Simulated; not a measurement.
**CdO (Monteponite): optical spectrum from first principles**

What colour and refractive index does CdO (Monteponite) have at this level of theory?

Program: an electronic-structure code. Level of theory: DFT, PBE, plane-wave PAW, default files, scalar-relativistic, independent-particle optical response without local fields. Results are calculated unless marked as measured.

### Step 1. Set-up

The structure is cubic, space group Fm-3m (No. 225). Conventional cell: a = 4.699 Å, b = 4.699 Å, c = 4.699 Å, α = 90.00°, β = 90.00°, γ = 90.00°. Nearest to Cd lie 6 O at 2.35 Å. Nearest to O lie 6 Cd at 2.35 Å. Farther neighbours and most contacts between anions are not listed.

As a file:

```cif
data_structure
_symmetry_space_group_name_H-M 'Fm-3m'
_symmetry_Int_Tables_number 225
_cell_length_a 4.6990
_cell_length_b 4.6990
_cell_length_c 4.6990
_cell_angle_alpha 90.000
_cell_angle_beta 90.000
_cell_angle_gamma 90.000
_cell_volume 103.76
loop_
_atom_site_label
_atom_site_type_symbol
_atom_site_symmetry_multiplicity
_atom_site_Wyckoff_symbol
_atom_site_fract_x
_atom_site_fract_y
_atom_site_fract_z
_atom_site_occupancy
Cd1 Cd 4 a 0.00000 0.00000 0.00000 1
O1 O 4 b 0.50000 0.00000 0.00000 1
```

### Step 2. Ground state and bands

First the ground state: is it a metal or has it a gap?

This step: DFT, PBE, plane-wave PAW, default files, scalar-relativistic, ground state.

The input, input.yaml:

```yaml
crystal:
  lattice:
    - [0.0, 2.3495, 2.3495]
    - [2.3495, 0.0, 2.3495]
    - [2.3495, 2.3495, 0.0]
  atoms:
    - { symbol: Cd, position: [0.0, 0.0, 0.0] }
    - { symbol: O, position: [0.5, 0.5, 0.5] }
kpoints:
  mp_grid: { grid: [8, 8, 8] }
  band_path:
    path:
      - [[0.0, 0.0, 0.0], [0.5, 0.0, 0.5], [0.5, 0.25, 0.75], [0.375, 0.375, 0.75], [0.0, 0.0, 0.0], [0.5, 0.5, 0.5], [0.625, 0.25, 0.625], [0.5, 0.25, 0.75], [0.5, 0.5, 0.5], [0.375, 0.375, 0.75]]
      - [[0.625, 0.25, 0.625], [0.5, 0.0, 0.5]]
    npoints: 6
scf:
  occupations: { method: fermi_dirac, width: 0.05 }
  n_extra_bands: 6
hamiltonian:
  xc: pbe
  pseudopotentials: { kind: paw }
output:
  forces: true
  stress: true
  populations: true
  write_bands: true
  write_density: true
  write_potential: true
  elf: true
  volumetric_format: npy
```

On the command line:

```sh
> dft run input.yaml --threads 4 --pin off --max-ram 8192MiB --backend cpu --events-out ev --progress --plain --runs-dir out
```

Numbers of over 12 decimals in the logs are rounded to 6 here.

What it wrote:

```text
scf.n_extra_bands = 6 over 13 filled bands (N_el = 26.0): the run solves 19 bands
Engine: dft, x86_64-unknown-linux-gnu
Pseudopotentials: kind: paw
Pseudopotential: Cd, paw, valence charge 20, recommended cutoff 420 eV (normal), Cd.paw
Pseudopotential: O, paw, valence charge 6, recommended cutoff 420 eV (normal), O.paw
Functional definition: PBE
  parameter kappa = 0.804
  parameter beta = 0.066725
  exchange = pbe_x(kappa = kappa, mu = beta*pi^2/3)
  correlation = pbe_c(beta = beta)
Crystal: 2 atoms, lattice volume = 25.939 Å³
Basis set: ecut = 420 eV, 531 PW (Γ), exchange–correlation on 48×48×48 points (8 copies of the dense FFT grid, shifted against one another)
Bands: 19, of which v1, the nominal top of the filled ones, is band 13 counted from 1 (12 counted from 0)
Symmetry: 48 space group operations
Space group: Fm-3m (ITA 225), of the structure as read, at distance tolerance 3.0e-5 Å
k-points: 29 of 512
Non-local potential: Cd, projectors of the file, l = 0: 3, l = 1: 2, l = 2: 2, l = 3: 1
Non-local potential: O, projectors of the file, l = 0: 2, l = 1: 2, l = 2: 1
PAW form: soft (Blöchl's): semilocal exchange-correlation on the pseudo side does not see the compensation charge
PAW one-centre angular grid: Cd, 590 points (default); XC on 64 Gauss nodes
PAW one-centre angular grid: O, 110 points (default); XC on 64 Gauss nodes
Initial density: superposition of atomic densities (neutral atoms: chi_scale 0, normalization atom), corrected by the library's trained network
Initial wavefunctions: pseudopotential atomic-orbital guess
Functional: x = pbe(κ = 0.804, μ = 0.219515), c = pbe(β = 0.066725)
SCF iter   1: F=—  HF=-8821.420413 eV  |F-HF|=—  |Δ(HF+E_count)|=         —  Δρ=1.02e-3  dr2=1.36e-4  ethr=1.77e-3  ⟨swp⟩=5.1  Hψ=2426  notcnv=0  defer=2
preconditioner: auto → none  [insulator: Δε(μ)=0.957 eV  Ē_g=18.590 eV  σ=0.050 eV  W_gap=0.95  n_scr=14 (ndim 8)  ℏωp=30.9 eV  f_vac=0.000  D(μ)=0.08/eV (n_scr^D=0)  ε∞_Penn≈3.8]
SCF iter   2: F=—  HF=-8821.420718 eV  |F-HF|=—  |Δ(HF+E_count)|=   3.05e-4  Δρ=3.50e-4  dr2=7.49e-6  ethr=5.23e-7  ⟨swp⟩=2.7  Hψ=1110  notcnv=0  defer=15
SCF iter   3: F=—  HF=-8821.420779 eV  |F-HF|=—  |Δ(HF+E_count)|=   6.08e-5  Δρ=1.46e-4  dr2=1.32e-6  ethr=2.88e-8  ⟨swp⟩=2.2  Hψ=756  notcnv=0  defer=15
iter 4 did not close the SCF: its close was put off for the readings that it lacked (scf_convergence_deferred on its scf_iter line)
SCF iter   4: F=-8821.420786 eV  HF=-8821.420786 eV  |F-HF|=2.55e-8  |Δ(HF+E_count)|=   7.02e-6  Δρ=1.24e-5  dr2=1.65e-8  ethr=5.06e-9  ⟨swp⟩=2.0  Hψ=770  notcnv=0  defer=15
iter 5 did not close the SCF: its close was put off for the readings that it lacked (scf_convergence_deferred on its scf_iter line)
SCF iter   5: F=-8821.420786 eV  HF=-8821.420786 eV  |F-HF|=2.47e-10  |Δ(HF+E_count)|=   3.12e-8  Δρ=2.18e-6  dr2=6.42e-10  ethr=6.35e-11  ⟨swp⟩=2.0  Hψ=770  notcnv=0  defer=15
SCF iter   6: F=-8821.420786 eV  HF=-8821.420786 eV  |F-HF|=7.28e-12  |Δ(HF+E_count)|=  5.09e-10  Δρ=3.29e-7  dr2=2.45e-11  ethr=2.47e-12  ⟨swp⟩=6.3  Hψ=2638  notcnv=0
SCF 1 converged in 6 iterations: F = -8821.420786 eV  dr2 = 2.45e-11
  greatest PAW one-centre occupation: 1.000 electrons in one spin orbital (limit 2), on the Cd atom at site 0 (counted from 0), in its partial waves of l = 1
NSCF: frozen V_eff on 62 k-points
SCF converged after 6 iterations
Free energy (F): -8821.420786 eV
Harris-Foulkes:  -8821.420786 eV  (|F-HF|=7.28e-12)
Internal energy: -8821.419857 eV  (E = F + TS)
E sigma→0 (E₀):  -8821.420321 eV
Entropy (-TS):   -0.000930 eV (-0.465 meV/atom)
Fermi energy:    12.837312 eV
--- Per-component energies (eV) ---
  E_band       = -351.881287
  E_kinetic    = 680.115859
  E_local      = -3035.234671  (includes V_loc(G=0)·N_el)
  E_nonlocal   = 83.876114
  E_hartree    = 1406.905477
  E_xc         = -250.367750
  E_vxc        = -315.648696  (∫ρ·V_xc dr)
  E_paw        = -4243.117199  (= ΣΔE_a)
  E_vpaw       = -578.803139  (= ΣTr[D̂ρ^β])
  E_aug_tail   = 0.002387  (compensation charges beyond the density's cutoff)
  E_ewald      = -3463.600073
  E_smearing   = -0.000930  (= −TS)
  E_closure    = 0.000000  (closes the sum)
  Σ components = -8821.420786   (vs F -8821.420786, Δ=0.00e0)
--- Forces (eV/Å), atoms counted from 1 ---
  atom   1  Cd    -0.00000000     0.00000000     0.00000000
  atom   2  O      0.00000000    -0.00000000     0.00000000
  max |Σ_I F_I| component: 1.03e-29 eV/Å
--- Stress (GPa, compression-positive) ---
        6.097374      -0.000000      -0.000000
        0.000000       6.097374      -0.000000
       -0.000000       0.000000       6.097374
  P = ⅓ Tr σ = 6.0974 GPa (60.974 kbar)
--- Band table (eV; the first three rows and the last of 29) ---
  k-point 0: bands = [... 9 lower, 6.2992, 11.3329, 11.3329, 11.3329, 12.2870, 27.2139, 29.7350, 29.7350, ... 2 higher]
  k-point 1: bands = [... 9 lower, 6.2109, 10.2068, 11.5472, 11.5472, 13.6476, 25.6571, 28.5066, 28.5066, ... 2 higher]
  k-point 2: bands = [... 9 lower, 6.2997, 9.2504, 12.0364, 12.0364, 15.3269, 22.8906, 26.5741, 26.5741, ... 2 higher]
  k-point 28: bands = [... 9 lower, 6.8915, 9.7070, 9.7070, 10.8278, 18.7201, 21.6121, 21.6121, 23.4543, ... 2 higher]
--- Löwdin populations: 2 sites ---
  site symbol       q [e]
     0     Cd     18.6442
     1      O      7.1768
  spilling = 0.006884 (of n_electrons = 26.000000)
```

The job ended after 0.3 s (4 threads of AMD EPYC 9R45, shared host; peak memory 0.33 GiB; 0.77 s of CPU time).

Reading the cycles: dr2 is the Hartree energy of the density residual (eV), the measure of convergence; HF is the Harris–Foulkes estimate of the energy, which meets the free energy F at convergence.

Numbers from this step:

- free energy: -8821.4208 eV
- Fermi energy: 12.84 eV
- electrons: 26
- symmetry operations: 48
- pressure: 6.097 GPa
- volume: 25.94 Å³
- gap on the path: 0 eV

There are states at the Fermi level within the smearing, so the occupations stay smeared and the carriers get a Drude term. The cell is left with a pressure of 6.1 GPa, as it stands unrelaxed at this level.

Electronic bands along the path, in eV, zero at the Fermi level; # counts the bands kept:

```csv
point,#5,#6,#7,#8,#9,#10,#11,#12
Γ,-6.54,-1.50,-1.50,-1.50,-0.55,14.38,16.90,16.90
halfway,-6.41,-3.00,-1.79,-1.79,3.45,10.61,12.01,13.57
X,-5.84,-4.46,-2.46,-2.46,3.78,8.38,11.10,13.16
halfway,-5.93,-3.94,-2.61,-2.20,4.67,8.42,9.83,12.04
W,-5.95,-3.13,-3.13,-2.01,5.88,8.78,8.78,10.62
halfway,-6.03,-3.42,-2.99,-1.70,5.60,8.55,8.63,11.63
K,-6.13,-3.53,-3.02,-1.41,5.32,8.47,8.48,12.77
halfway,-6.31,-3.44,-1.84,-0.33,3.54,10.27,10.28,13.63
Γ,-6.54,-1.50,-1.50,-1.50,-0.55,14.38,16.90,16.90
halfway,-6.54,-3.59,-0.80,-0.80,2.49,10.05,13.74,13.74
L,-6.29,-3.94,-0.14,-0.14,4.30,7.18,11.74,11.74
halfway,-6.29,-3.83,-1.47,-0.56,5.79,6.73,9.96,12.21
U,-6.13,-3.53,-3.02,-1.41,5.32,8.47,8.48,12.77
halfway,-6.03,-3.42,-2.99,-1.70,5.60,8.55,8.63,11.63
W,-5.95,-3.13,-3.13,-2.01,5.88,8.78,8.78,10.62
halfway,-6.28,-3.78,-1.72,-0.77,6.23,6.57,9.74,12.02
L,-6.29,-3.94,-0.14,-0.14,4.30,7.18,11.74,11.74
halfway,-6.29,-3.83,-1.47,-0.56,5.79,6.73,9.96,12.21
K,-6.13,-3.53,-3.02,-1.41,5.32,8.47,8.48,12.77
jump to U,-6.13,-3.53,-3.02,-1.41,5.32,8.47,8.48,12.77
halfway,-5.94,-4.16,-2.65,-2.14,4.23,8.39,10.13,13.04
X,-5.84,-4.46,-2.46,-2.46,3.78,8.38,11.10,13.16
```

ELF in the ac plane of the conventional cell at fractional y = 0.000, with atoms of Cd and O within 0.2 Å of it. It is the smooth field of the valence electrons, not physical close to the nuclei.

Ten even steps from '0' (0.07) to '9' (0.85), each cell a mean:
```
86304976971158
54203799851135
21001344310011
11000001000011
76300234310157
89611467530389
48712589741496
69711588630497
98511355420379
43100112100134
10000111100000
43101577630023
75303898961146
97414964871258
```

Valence density in the ac plane of the conventional cell at fractional y = 0.000, with atoms of Cd and O within 0.2 Å of it. It is the smooth field of the valence electrons, not physical close to the nuclei.

Values in e/Å³, 14 rows by 14 columns, each cell a mean:
```
19 10  2  0  0  2  5  6  3  1  0  1  5 15
 6  3  1  0  0  1  2  2  1  0  0  0  2  5
 1  1  0  0  0  0  0  1  0  0  0  0  0  1
 0  0  0  0  0  0  0  0  0  0  0  0  0  0
 1  1  0  0  0  1  2  3  1  0  0  0  0  1
 4  2  1  0  1  3 10 12  6  1  0  0  1  3
 7  4  1  0  1  6 19 24 12  3  0  1  2  6
 6  3  1  0  1  5 15 19 10  2  0  0  2  5
 2  1  0  0  0  2  5  6  3  1  0  0  1  2
 1  0  0  0  0  0  1  1  1  0  0  0  0  0
 0  0  0  0  0  0  0  0  0  0  0  0  0  0
 3  1  0  0  0  0  1  1  1  0  0  0  1  2
12  6  1  0  0  1  3  4  2  1  0  1  3 10
24 12  3  0  1  2  6  7  4  1  0  1  6 19
```

### Step 3. Spectrum

With the density converged, the vertical transitions are summed over the zone.

This step: DFT, PBE, plane-wave PAW, default files, scalar-relativistic, independent-particle optical response without local fields.

input.yaml, the sections that differ from step 2:

```yaml
kpoints:
  mp_grid: { grid: [11, 11, 11] }
scf:
  occupations: { method: fermi_dirac, width: 0.05 }
output:
  optics:
    e_range: [0, 20]
    de: 0.05
    sigma: 0.1
    drude_damping: 0.03
    nscf_kmesh: { grid: [12, 12, 12] }
    bands: { spectra_wanted_up_to: 20 }
# crystal, hamiltonian: as in step 2
```

What it wrote:

```text
[...]
Crystal: 2 atoms, lattice volume = 25.939 Å³
Basis set: ecut = 420 eV, 531 PW (Γ)
Bands: 17, of which v1, the nominal top of the filled ones, is band 13 counted from 1 (12 counted from 0)
Symmetry: 48 space group operations
[...]
k-points: 56 of 1331
[...]
SCF iter   1: F=—  HF=-8821.419558 eV  |F-HF|=—  |Δ(HF+E_count)|=         —  Δρ=1.10e-3  dr2=1.72e-4  ethr=1.77e-3  ⟨swp⟩=5.2  Hψ=4285  notcnv=0
[...]
SCF iter   7: F=-8821.419975 eV  HF=-8821.419975 eV  |F-HF|=3.64e-12  |Δ(HF+E_count)|=  3.64e-12  Δρ=1.63e-8  dr2=5.66e-14  ethr=1.00e-12  ⟨swp⟩=2.1  Hψ=1909  notcnv=0
SCF 1 converged in 7 iterations: F = -8821.419975 eV  dr2 = 5.66e-14
[...]
NSCF: frozen V_eff on 72 k-points
output.optics: what the bands over the 29 summed would add to eps1, eps2 and the energy-loss function is held between a lower and an upper bound (7 Lanczos steps). eps1, eps2 and their loss function (loss_summed_bands) are given on every row as the summed bands alone make them. Along an axis, on a row where the two bounds hold the loss function to about 1 % of the greater of itself and 0.5 % of |1/eps|, its cell (loss_completed) is given, with the completed eps1 and eps2 that it is formed of (a cell that is left empty reads nan in the table and null in the record). The two bounds hold it so along every axis on all 400 rows up to 20.000 eV. [rest of the remark cut]
SCF converged after 7 iterations
Free energy (F): -8821.419975 eV
[...]
Internal energy: -8821.419537 eV  (E = F + TS)
E sigma→0 (E₀):  -8821.419756 eV
Entropy (-TS):   -0.000438 eV (-0.219 meV/atom)
Fermi energy:    12.868956 eV
[...]
--- Band table (eV; the first three rows and the last of 56) ---
  k-point 0: bands = [... 9 lower, 6.3000, 11.3351, 11.3351, 11.3351, 12.2879, 27.2145, 29.7354, 29.7354]
  k-point 1: bands = [... 9 lower, 6.2415, 10.5632, 11.4522, 11.4522, 13.1822, 26.3476, 28.9756, 29.0014]
  k-point 2: bands = [... 9 lower, 6.2195, 9.6939, 11.7550, 11.7550, 14.4327, 24.3794, 27.6144, 27.6144]
  k-point 55: bands = [... 9 lower, 6.8419, 9.6227, 9.7575, 11.0163, 18.7216, 21.4083, 21.5144, 23.8532]
```

It took 7 s on 4 threads; peak memory 0.98 GiB; 27 s of CPU time.

Read-outs, printed or worked out from the files:

```
main peak of the optical conductivity above 1 eV, first axis : 11.59 eV
Drude plasma energy, first axis                              : 0.947 eV
bands summed                                                 : 29
spectra valid up to                                          : 34.19 eV
program's estimate of the k-sum error in Im epsilon          : 0.05 %
electrons in the f-sum                                       : 13.28
```

The Im ε, any direction has structure finer than the step of the table below, so its rows give means over 0.5 eV, whole bins alone (the curve runs from 0.3 to 20 eV). Peaks (eV: height): 4.50: 4.96, 6.40: 7.07, 8.35: 4.36, 11.60: 5.53, 12.95: 4.36.

Table of Im ε, any direction by photon energy; means over each step:

```csv
photon energy (eV),"Im ε, any direction"
1.0,0.0414
1.5,1.29
2.0,2.66
2.5,3.17
3.0,3.56
3.5,3.81
4.0,4.06
4.5,4.68
5.0,3.86
5.5,3.14
6.0,3.24
6.5,6.05
7.0,3.66
7.5,2.61
8.0,3.36
8.5,4.19
9.0,3.41
9.5,2.15
10.0,1.91
10.5,2.84
11.0,2.67
11.5,4.32
12.0,4.06
12.5,3.23
13.0,3.73
13.5,2.35
14.0,1.77
14.5,1.92
15.0,1.53
15.5,1.19
16.0,1.18
16.5,1.17
17.0,1.02
17.5,0.922
18.0,0.999
18.5,1.52
19.0,1.35
19.5,0.976
```

Re ε, any direction against photon energy:

photon energy (eV), Re ε, any direction and a bar from the least value:
```
      0.5       3.08 #############
      1.0       6.31 #######################
      1.5       8.28 ##############################
      2.0       7.25 ###########################
      2.5       6.67 #########################
      3.0       6.12 #######################
      3.5       5.59 #####################
      4.0       5.20 ####################
      4.5       4.32 #################
      5.0       3.25 #############
      5.5       3.47 ##############
      6.0       4.53 ##################
      6.5       2.33 ##########
      7.0       1.10 ######
      7.5       2.23 ##########
      8.0       3.13 #############
      8.5       1.85 #########
      9.0       0.91 #####
      9.5       1.18 ######
     10.0       2.06 #########
     10.5       2.59 ###########
     11.0       2.10 #########
     11.5       3.59 ##############
     12.0       0.47 ####
     12.5       0.55 ####
     13.0      -0.20 ##
     13.5      -0.73 
     14.0      -0.02 ##
     14.5       0.28 ###
     15.0      -0.05 ##
     15.5       0.18 ###
     16.0       0.42 ####
     16.5       0.49 ####
     17.0       0.50 ####
     17.5       0.68 #####
     18.0       1.04 ######
     18.5       0.77 #####
     19.0       0.36 ####
     19.5       0.25 ###
     20.0       0.42 ####
```

The refractive index n and extinction k by photon energy:

```csv
photon energy (eV),n,k
0.5,1.76,0.0715
1.0,2.51,0.00605
1.5,2.89,0.241
2.0,2.74,0.488
2.5,2.65,0.599
3.0,2.57,0.693
3.5,2.49,0.767
4.0,2.43,0.831
4.5,2.33,1.06
5.0,2.03,0.944
5.5,2.02,0.773
6.0,2.23,0.672
6.5,2.14,1.50
7.0,1.56,1.16
7.5,1.67,0.744
8.0,1.96,0.836
8.5,1.80,1.17
9.0,1.50,1.16
9.5,1.34,0.784
10.0,1.56,0.601
10.5,1.81,0.834
11.0,1.65,0.796
11.5,2.22,1.15
12.0,1.49,1.33
12.5,1.37,1.15
13.0,1.43,1.50
13.5,0.927,1.26
14.0,0.929,0.938
14.5,1.10,0.957
15.0,0.874,0.902
15.5,0.828,0.709
16.0,0.921,0.652
16.5,0.942,0.632
17.0,0.904,0.561
17.5,0.957,0.483
18.0,1.10,0.421
18.5,1.12,0.700
19.0,0.938,0.720
19.5,0.792,0.612
20.0,0.783,0.439
```

Values under 1 per cm are given as 1. Table of absorption coefficient, any direction by photon energy:

photon energy (eV), log10 absorption coefficient, any direction (1/cm) and a bar from the least value:
```
     1.00        2.8 
     2.00        5.0 ###################
     3.00        5.3 ######################
     4.00        5.5 #######################
     5.00        5.7 #########################
     6.00        5.6 ########################
     7.00        5.9 ###########################
     8.00        5.8 ##########################
     9.00        6.0 ############################
    10.00        5.8 ##########################
    11.00        5.9 ###########################
    12.00        6.2 #############################
    13.00        6.3 ##############################
    14.00        6.1 #############################
    15.00        6.1 #############################
    16.00        6.0 ############################
    17.00        6.0 ###########################
    18.00        5.9 ##########################
    19.00        6.1 #############################
    20.00        5.9 ###########################
```

The loss function −Im 1/ε at q → 0, any direction has structure finer than the step of the table below, so its rows give means over 0.5 eV, whole bins alone (the curve runs from 0.3 to 20 eV). Peaks (eV: height): 0.35: 0.648, 9.35: 0.378, 15.50: 0.832, 19.80: 1.09.

Table of loss function −Im 1/ε at q → 0, any direction by energy loss; means over each step:

energy loss (eV), loss function −Im 1/ε at q → 0, any direction and a bar:
```
      1.0       0.00 
      1.5       0.02 #
      2.0       0.04 #
      2.5       0.06 ##
      3.0       0.07 ##
      3.5       0.08 ###
      4.0       0.09 ###
      4.5       0.12 ####
      5.0       0.15 #####
      5.5       0.14 ####
      6.0       0.10 ###
      6.5       0.14 ####
      7.0       0.25 ########
      7.5       0.22 #######
      8.0       0.16 #####
      8.5       0.20 ######
      9.0       0.28 #########
      9.5       0.35 ###########
     10.0       0.24 #######
     10.5       0.19 ######
     11.0       0.22 #######
     11.5       0.15 #####
     12.0       0.24 ########
     12.5       0.30 #########
     13.0       0.26 ########
     13.5       0.40 #############
     14.0       0.56 ##################
     14.5       0.52 ################
     15.0       0.66 ####################
     15.5       0.81 #########################
     16.0       0.75 #######################
     16.5       0.74 #######################
     17.0       0.78 ########################
     17.5       0.70 ######################
     18.0       0.49 ###############
     18.5       0.51 ################
     19.0       0.69 #####################
     19.5       0.96 ##############################
```

Optical constants at common wavelengths, from n + ik = √ε:

```csv
wavelength (nm),n,k,R (%),1/α
1550,2.35,0.013,16.3,9.7 µm
1064,2.63,0.006,20.2,14 µm
800,2.88,0.299,23.9,213 nm
633,2.74,0.478,23.0,105 nm
405,2.56,0.703,22.2,46 nm
308,2.43,0.835,22.0,29 nm
193,2.35,1.478,29.9,10 nm
```

A polished face would reflect 23 % of daylight and look grey (CIE x = 0.315, y = 0.331 under D65).

### Step 4. What came out

| Quantity | Value |
| --- | --- |
| gap on the path | 0 eV |
| main peak of the optical conductivity above 1 eV, first axis | 11.6 eV |
| Drude plasma energy, first axis | 0.947 eV |

At this level (PBE, independent particles) CdO is a metal with a Drude plasma energy of 0.9 eV; it reflects 23 % at 550 nm. Along x the bare Drude plasma energy is 0.9 eV; Re ε first rises through zero at 0.37 eV, far lower, because interband transitions screen the carriers. A polished face would reflect 23 % of daylight and look grey (CIE x = 0.315, y = 0.331 under D65). In the base run ε includes the program's bounded estimate of what the bands above those summed add. The carriers' damping of 0.03 eV is typed, not computed; at 0.8 eV the carriers give 88 % of Im ε along the first axis; the rest comes from the sum over bands, which at low energy also holds close bands and the noise of the mesh. The Fermi-Dirac width of 0.05 eV acts as an electron temperature of 580 K in the carriers' term.

[Logs are printed without paths, hosts, clocks, repeated set-up lines and the standing remarks that a program may print on its own settings, such as how far it seeks lower states.]

[Hosts, paths, dates, database ids (printed as entryN), source tags and the programs' standing remarks are cut or masked in the printed files.]
